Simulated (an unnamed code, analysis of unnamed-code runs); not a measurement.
# Moving an added hole between O sites in Li5SbO5 (C2/m), part 3 of 3

Aim: the energy barrier that a trapped hole meets when it moves from one O atom to another one nearby in Li5SbO5 (C2/m). The model is a cell of 88 host atoms.

unnamed code; plane-wave PAW DFT, PBEsol+U; relaxation of all atoms of a supercell at fixed charge in a uniform background; PAW set soft_1.

So far. Step 3 (The hole on the first site): The largest changes of the moments are 0.78 μB on O73, 0.01 μB on O63 and 0.01 μB on O41. The largest part sits on the chosen site. Step 4 (The hole on the second site): The largest changes of the moments are 0.81 μB on O76, 0.01 μB on O52 and 0.01 μB on O30. The largest part sits on the chosen site.

## Step 5: Points on the line between the two structures

Level of this step: plane-wave PAW DFT, PBEsol+U; single point of a supercell at fixed charge in a uniform background; PAW set soft_1 (unnamed code).

All atoms move on the straight line between the two relaxed structures, 3.02 amu^1/2 Å long in mass-weighted terms. Each point starts from the state of the point before, once from either end, so that both localised states can be followed; the midpoint is also started with the carrier shared.

A.x0500/input.yaml reads:

```yaml
crystal:
  lattice:
    - [9.66988328, -4.02806363, -0.00432597]
    - [9.66988328, 4.02806363, -0.00432597]
    - [-3.76088985, 0.0, 10.97124314]
  atoms:
    - { symbol: Li, position: [0.140326, 0.141107, 0.32747] }
    - { symbol: Li, position: [-0.000883, -0.000168, 0.250669] }
[... 44 atom lines left out ...]
    - { symbol: Li, position: [0.859743, 0.333939, 0.434011] }
[... 5 atom lines left out ...]
    - { symbol: O, position: [0.922731, 0.418614, 0.344401] }
[... 13 atom lines left out ...]
    - { symbol: Li, position: [0.646259, 0.647078, 0.330932] }
    - { symbol: Li, position: [0.493862, 0.494781, 0.249349] }
[... 4 atom lines left out ...]
    - { symbol: O, position: [0.572452, 0.573205, 0.411961], spin: 1.0 }
[... 2 atom lines left out ...]
    - { symbol: O, position: [0.579541, 0.580534, 0.158778] }
[... 11 atom lines left out ...]
    - { symbol: O, position: [0.928562, 0.929321, 0.58565] }
total_charge: 1
basis:
  ecutwfc: 420
  xc_grid: 2
hamiltonian:
  xc: pbesol
  hubbard:
    sites: [{ species: O, l: p, u_eff: 7.0 }]
    projectors: ortho-atomic
  pseudopotentials: { kind: paw, paw: { folder: soft_1 }, xc_functional: pbe }
kpoints:
  mp_grid: { grid: [1, 1, 1] }
magnetization:
  spin_polarized: true
  initial_magnetization: 1
  spin_locking: { lock_magnetization: hard }
scf:
  occupations: { method: fermi_dirac, width: 0.01 }
  max_iter: 120
  lower_state_search: "off"
output:
  forces: true
  eigenvalues: true
  eigenstates: { localisation: true }
  write_density: true
  write_potential: true
  volumetric_format: npy
checkpoint:
  read: "../A.x0375.run"
  write: "../A.x0500.run"
  compress: false
  write_wavefunctions: true
  write_every: 100000
```

Command:

```sh
$ dft run input.yaml --threads 8 --pin off --max-ram 18841MiB --backend cpu --events-out ev --progress --plain --runs-dir out
```

Numbers of over 12 decimals in the logs are rounded to 6 here.

The program printed:

```text
[...]
Warning: checkpoint.read: the run can stay near the saved state's solution: 88 site(s) moved relative to the saved geometry (max |Δs| = 4.506e-3 fractional); [...]
[...]
Crystal: 88 atoms, lattice volume = 854.549 Å³
Basis set: ecut = 420 eV, 16727 PW (Γ), exchange–correlation on 144×144×160 points (8 copies of the dense FFT grid, shifted against one another)
Bands: 328, of which v1, the nominal top of the filled ones, is band 240 counted from 1 (239 counted from 0)
Symmetry: 1 space group operations
[...]
k-points: 1
[...]
Starting moments: Σ|m| = 1 μB on 1 of 88 sites; this step starts from the density that it was given
[...]
SCF iter   8: F=-81808.894671 eV  HF=-81808.894671 eV  |F-HF|=9.66e-9  |Δ(HF+E_count)|=   2.56e-7  Δρ=1.20e-6 (↑1.20e-6 ↓1.18e-6)  dr2=4.29e-8  dr2_m=1.48e-10  M=1.000 μB ∫|m|=1.089 μB  ethr=2.09e-11  ⟨swp⟩=24.0  Hψ=6036  notcnv=0
SCF 1 converged in 8 iterations: F = -81808.894671 eV  dr2 = 4.29e-8
[...]
SCF converged after 8 iterations
Stability checked in part: among states of this total moment the steps that led to this state did not find it unstable. No probe was made; neither looks for a lower state of another moment (fixed_total_moment; see scf.lower_state_search)
Magnetization: 1.0000 μB (240.0000 up, 239.0000 down)
Absolute magnetization: 1.0882 μB (∫|ρ↑−ρ↓|, with the PAW one-centre terms)
[...]
Per-site moments (μB) at R_I (Å): [(-7.840979844884237e-6, 0.791813), (1.7605048910855738e-6, 0.802118), (-1.3215845618299236e-5, 0.820653), [... 85 left out ...]
Free energy (F): -81808.894671 eV
[...]
Internal energy: -81808.894671 eV  (E = F + TS)
E sigma→0 (E₀):  -81808.894671 eV
Fermi energy:    4.244783 (↑ 5.679470, ↓ 4.244124) eV
[...]
--- Forces (eV/Å), atoms counted from 1 ---
  atom   1  Li     0.03668272     0.00004783    -0.18387167
  atom   2  Li     0.06563846    -0.00000222    -0.22904311
  [... 22 atoms left out ...]
  atom  25  Li     0.24539852     0.74600918    -0.02281498
  [... 1 atom left out ...]
  atom  27  Li    -0.22252591    -0.59414307    -0.22812220
  [... 3 atoms left out ...]
  atom  31  O     -0.13616583     0.00333472     0.55422646
  [... 15 atoms left out ...]
  atom  47  Li     0.24551079    -0.74594278    -0.02268373
  [... 1 atom left out ...]
  atom  49  Li    -0.22198623     0.59298180    -0.22710648
  [... 3 atoms left out ...]
  atom  53  O     -0.13636700    -0.00336314     0.55386160
  [... 13 atoms left out ...]
  atom  67  Li     0.40800387     0.00015209    -0.98106530
  atom  68  Li     0.23512112     0.00016160    -1.00760012
  [... 4 atoms left out ...]
  atom  73  O      0.62116798     0.00007618    -0.18815002
  [... 2 atoms left out ...]
  atom  76  O     -0.69871766     0.00037533    -0.52947172
  [... 12 atoms left out ...]
  max |Σ_I F_I| component: 1.32e-4 eV/Å
--- Band table (eV) ---
[...]
Occupation matrices written to <dir>
```

It took 12 s on 8 threads of Arm Neoverse V2, shared host; peak memory 1.9 GiB.

In the SCF lines HF is the Harris–Foulkes energy and dr2 the Hartree energy of the density residual, in eV; the loop may stop once dr2 is under the threshold and the program's other checks hold. Hψ counts applications of the Hamiltonian.

From eigenstates.tsv, first k-point; energies on the run's zero. The participation number counts the atoms that a state is spread over, of 88; bands count from 0.

```
spin  band  energy (eV)  occupation  participation  largest share on  share
down   233        2.916        1.00           13.3               O74   0.12
down   234        2.929        1.00           10.5               O52   0.16
down   235        2.951        1.00           21.4               O10   0.12
down   236        3.261        1.00            3.2               O76   0.55
down   237        3.361        1.00            3.7               O76   0.50
down   238        3.533        1.00            3.0               O76   0.56
down   239        4.955        0.00            1.7               O73   0.76
down   240        7.896        0.00           15.8              Sb83   0.17
down   241        8.607        0.00           21.9              Sb39   0.12
down   242        9.050        0.00           22.8              Sb28   0.11
down   243        9.300        0.00           19.0               Sb6   0.13
  up   234        2.916        1.00           13.3               O74   0.12
  up   235        2.929        1.00           10.5               O52   0.16
  up   236        2.948        1.00           21.3               O10   0.12
  up   237        3.253        1.00            3.2               O76   0.55
  up   238        3.358        1.00            3.7               O76   0.50
  up   239        3.514        1.00            3.0               O76   0.55
  up   240        7.845        0.00           14.9              Sb83   0.18
  up   241        8.596        0.00           21.8              Sb39   0.12
  up   242        9.047        0.00           22.7              Sb28   0.11
  up   243        9.299        0.00           19.0               Sb6   0.13
  up   244        9.988        0.00           24.4              Li68   0.10
```

Under PBEsol+U (7 eV) at the zone centre alone, the highest filled state is spin down, spread over 3 of 88 atoms, and the lowest empty one, 1.42 eV above it, is spin down, spread over 2 of 88 atoms.

The largest moments in the atoms' spheres: O73 0.76, O63 0.02, O41 0.02, O31 0.01, O53 0.01, O87 0.00 μB.

Spin density in the ac plane at fractional y = 0.576, through the centre, with atoms of O within 0.45 Å of it.

Ten even steps from '_' (-0.09 × 1e-1 e/Å³) to '@' (5.97 × 1e-1 e/Å³), each cell a mean:
```
__________________________________________________________
__________________________________________________________
__________________________________________________________
__________________________________________________________
__________________________________________________________
__________________________________________________________
__________________________________________________________
__________________________________________________________
__________________________________________________________
__________________________________________________________
__________________________________________________________
__________________________________________________________
__________________________________________________________
______________________________--@@%%::____________________
____________________________..==##--______________________
__________________________________________________________
__________________________________________________________
__________________________________________________________
__________________________________________________________
__________________________________________________________
__________________________________________________________
__________________________________________________________
__________________________________________________________
__________________________________________________________
```
Columns run along a (10.5 Å), rows up along c (11.6 Å). Atoms in or near the plane, at fractional coordinates: O at (0.07, 0.41), O at (0.08, 0.16), O at (0.07, 0.91), O at (0.07, 0.66), O at (0.57, 0.41), O at (0.58, 0.16), O at (0.57, 0.91), O at (0.58, 0.65).

Valence density in the ac plane at fractional y = 0.576, through the centre, with atoms of O within 0.45 Å of it. It is the smooth field of the valence electrons, not physical close to the nuclei.

Values in e/Å³, 13 rows by 16 columns, each cell a mean:
```
1.8 3.6 0.9 0.1 0.1 0.2 0.9 1.3 1.8 3.5 0.8 0.1 0.1 0.2 0.8 1.3
2.3 3.0 0.5 0.1 0.1 0.2 0.1 0.4 2.4 3.0 0.4 0.2 0.1 0.2 0.1 0.3
0.2 0.1 0.4 0.3 0.1 0.1 0.1 0.2 0.2 0.1 0.4 0.3 0.1 0.1 0.1 0.2
0.4 1.4 0.6 0.1 0.0 0.0 0.1 0.2 0.4 1.3 0.6 0.1 0.0 0.0 0.1 0.2
2.3 5.3 1.2 0.1 0.1 0.1 0.1 0.2 2.1 5.4 1.3 0.1 0.1 0.1 0.1 0.2
0.9 0.6 0.2 0.2 0.1 0.2 0.4 1.1 0.9 0.6 0.2 0.2 0.2 0.2 0.4 1.0
0.9 1.0 0.4 0.1 0.1 0.2 1.4 2.5 0.8 0.9 0.4 0.1 0.1 0.2 1.4 2.8
3.0 5.1 0.9 0.1 0.1 0.2 0.3 0.4 2.7 5.6 1.0 0.1 0.1 0.2 0.3 0.5
0.8 0.7 0.4 0.4 0.1 0.2 0.1 0.2 0.8 0.8 0.3 0.3 0.1 0.1 0.1 0.2
0.1 0.3 0.3 0.1 0.0 0.0 0.1 0.2 0.1 0.3 0.2 0.1 0.0 0.0 0.1 0.3
1.4 4.5 1.4 0.1 0.0 0.1 0.1 0.1 1.3 4.6 1.6 0.1 0.0 0.1 0.1 0.1
1.6 2.5 0.5 0.1 0.1 0.2 0.2 0.3 1.3 2.4 0.5 0.1 0.1 0.2 0.2 0.3
0.8 0.3 0.2 0.2 0.1 0.2 1.0 2.3 0.7 0.3 0.2 0.2 0.1 0.2 1.0 2.7
```
Columns run along a (10.5 Å), rows up along c (11.6 Å). Atoms in or near the plane, at fractional coordinates: O at (0.07, 0.41), O at (0.08, 0.16), O at (0.07, 0.91), O at (0.07, 0.66), O at (0.57, 0.41), O at (0.58, 0.16), O at (0.57, 0.91), O at (0.58, 0.65).

Electrostatic potential energy in the ac plane at fractional y = 0.576, through the centre, with atoms of O within 0.45 Å of it. With pseudopotentials it is smooth inside the atoms' cores, unlike the true potential.

Ten even steps from '0' (-33 eV) to '9' (10 eV), each cell a mean:
```
56569999986201365589999984101
50028999998646620059999987556
51159999999889721389899999999
97897568999999987986579999999
99986579999988899975589999988
89998899999865799988899999756
99779999999877898789999998778
83016999999999961038999999999
61028999999999830059999999999
65589878999876654698778999877
36898668998521258987678997421
26899889986200047888889985100
56569999986201365479999984101
50028999998656630038999987556
41159889999888720168889999899
87897568999999876887679999999
89986569999988899986689999988
89998899999866899999999999755
99779999999878998679999999867
83016999999999972038999999999
61028999999999940159999999999
65689878999987776799889999877
36898768999632368998678998421
26899889997300158998889985100
```
Columns run along a (10.5 Å; values clipped at the 3rd and 97th percentile), rows up along c (11.6 Å). Atoms in or near the plane, at fractional coordinates: O at (0.07, 0.41), O at (0.08, 0.16), O at (0.07, 0.91), O at (0.07, 0.66), O at (0.57, 0.41), O at (0.58, 0.16), O at (0.57, 0.91), O at (0.58, 0.65).

Free energies from the first end:

```
started from  fraction  energy (eV)  moment change on O73 (μB)  on O76 (μB)
  first site         0        0.000                       0.78         0.00
  first site     0.125        0.043                       0.78         0.00
  first site      0.25        0.173                       0.78         0.00
  first site     0.375        0.388                       0.77         0.00
  first site       0.5        0.686                       0.76         0.00
  first site     0.625        1.065                       0.75         0.01
 second site     0.875       -0.379                       0.00         0.81
 second site      0.75       -0.246                       0.00         0.80
 second site     0.625       -0.028                       0.00         0.79
 second site       0.5        0.275                       0.00         0.78
 second site     0.375        0.661                       0.00         0.77
      shared       0.5        0.275                       0.00         0.78
 second site         1       -0.424                       0.00         0.81
```

## Step 6: Results

```
barrier forward                               : 0.51 eV
barrier backward                              : 0.93 eV
distance of the two sites without the carrier : 3.04 Å
carrier at the midpoint                       : on one site
```

On this line the hole must cross about 0.51 eV to hop 3.04 Å; the second site lies 0.42 eV lower, and the way back costs 0.93 eV. The top lies between computed points: the barrier is read where straight lines through the two branches cross, near a fraction of 0.42. At the midpoint the lowest state found keeps the carrier on one site, so the two localised curves cross in a cusp. This suggests weak coupling and a hop slower than the barrier alone implies, though U itself penalises the shared state. The start with the carrier shared fell onto one site. With an assumed attempt frequency of 1e13 per second the rate at 300 K would be 3e+04 per second for this barrier, if every crossing succeeded. A straight line need not be the lowest path, so the true barrier at this U can be lower, or higher if the ends can still break their symmetry. A shorter hop, 2.73 Å to O9, was not computed. No run compares the localised hole with one spread in the band, so its binding is unknown and the barrier may exceed it. The program's search for lower electronic states was switched off in all runs, so that each state is followed; none is shown to be the lowest at its structure. No image-charge correction is applied; it nearly cancels along the line while the charge stays localised. What this leaves open: sampling at the zone centre alone can move energies of charged and open-shell states by tenths of an eV or more in cells of this size; the images are only 8.1 Å apart; gap and trapping depend on the U chosen (O p 7.0 eV); spin–orbit coupling, which can matter with heavy atoms, is left out.

[Logs are printed without paths, hosts, clocks, repeated set-up lines and the standing remarks that a program may print on its own settings, such as how far it seeks lower states.]

[Hosts, paths, dates, database ids (printed as entryN), source tags and the programs' standing remarks are cut or masked in the printed files.]
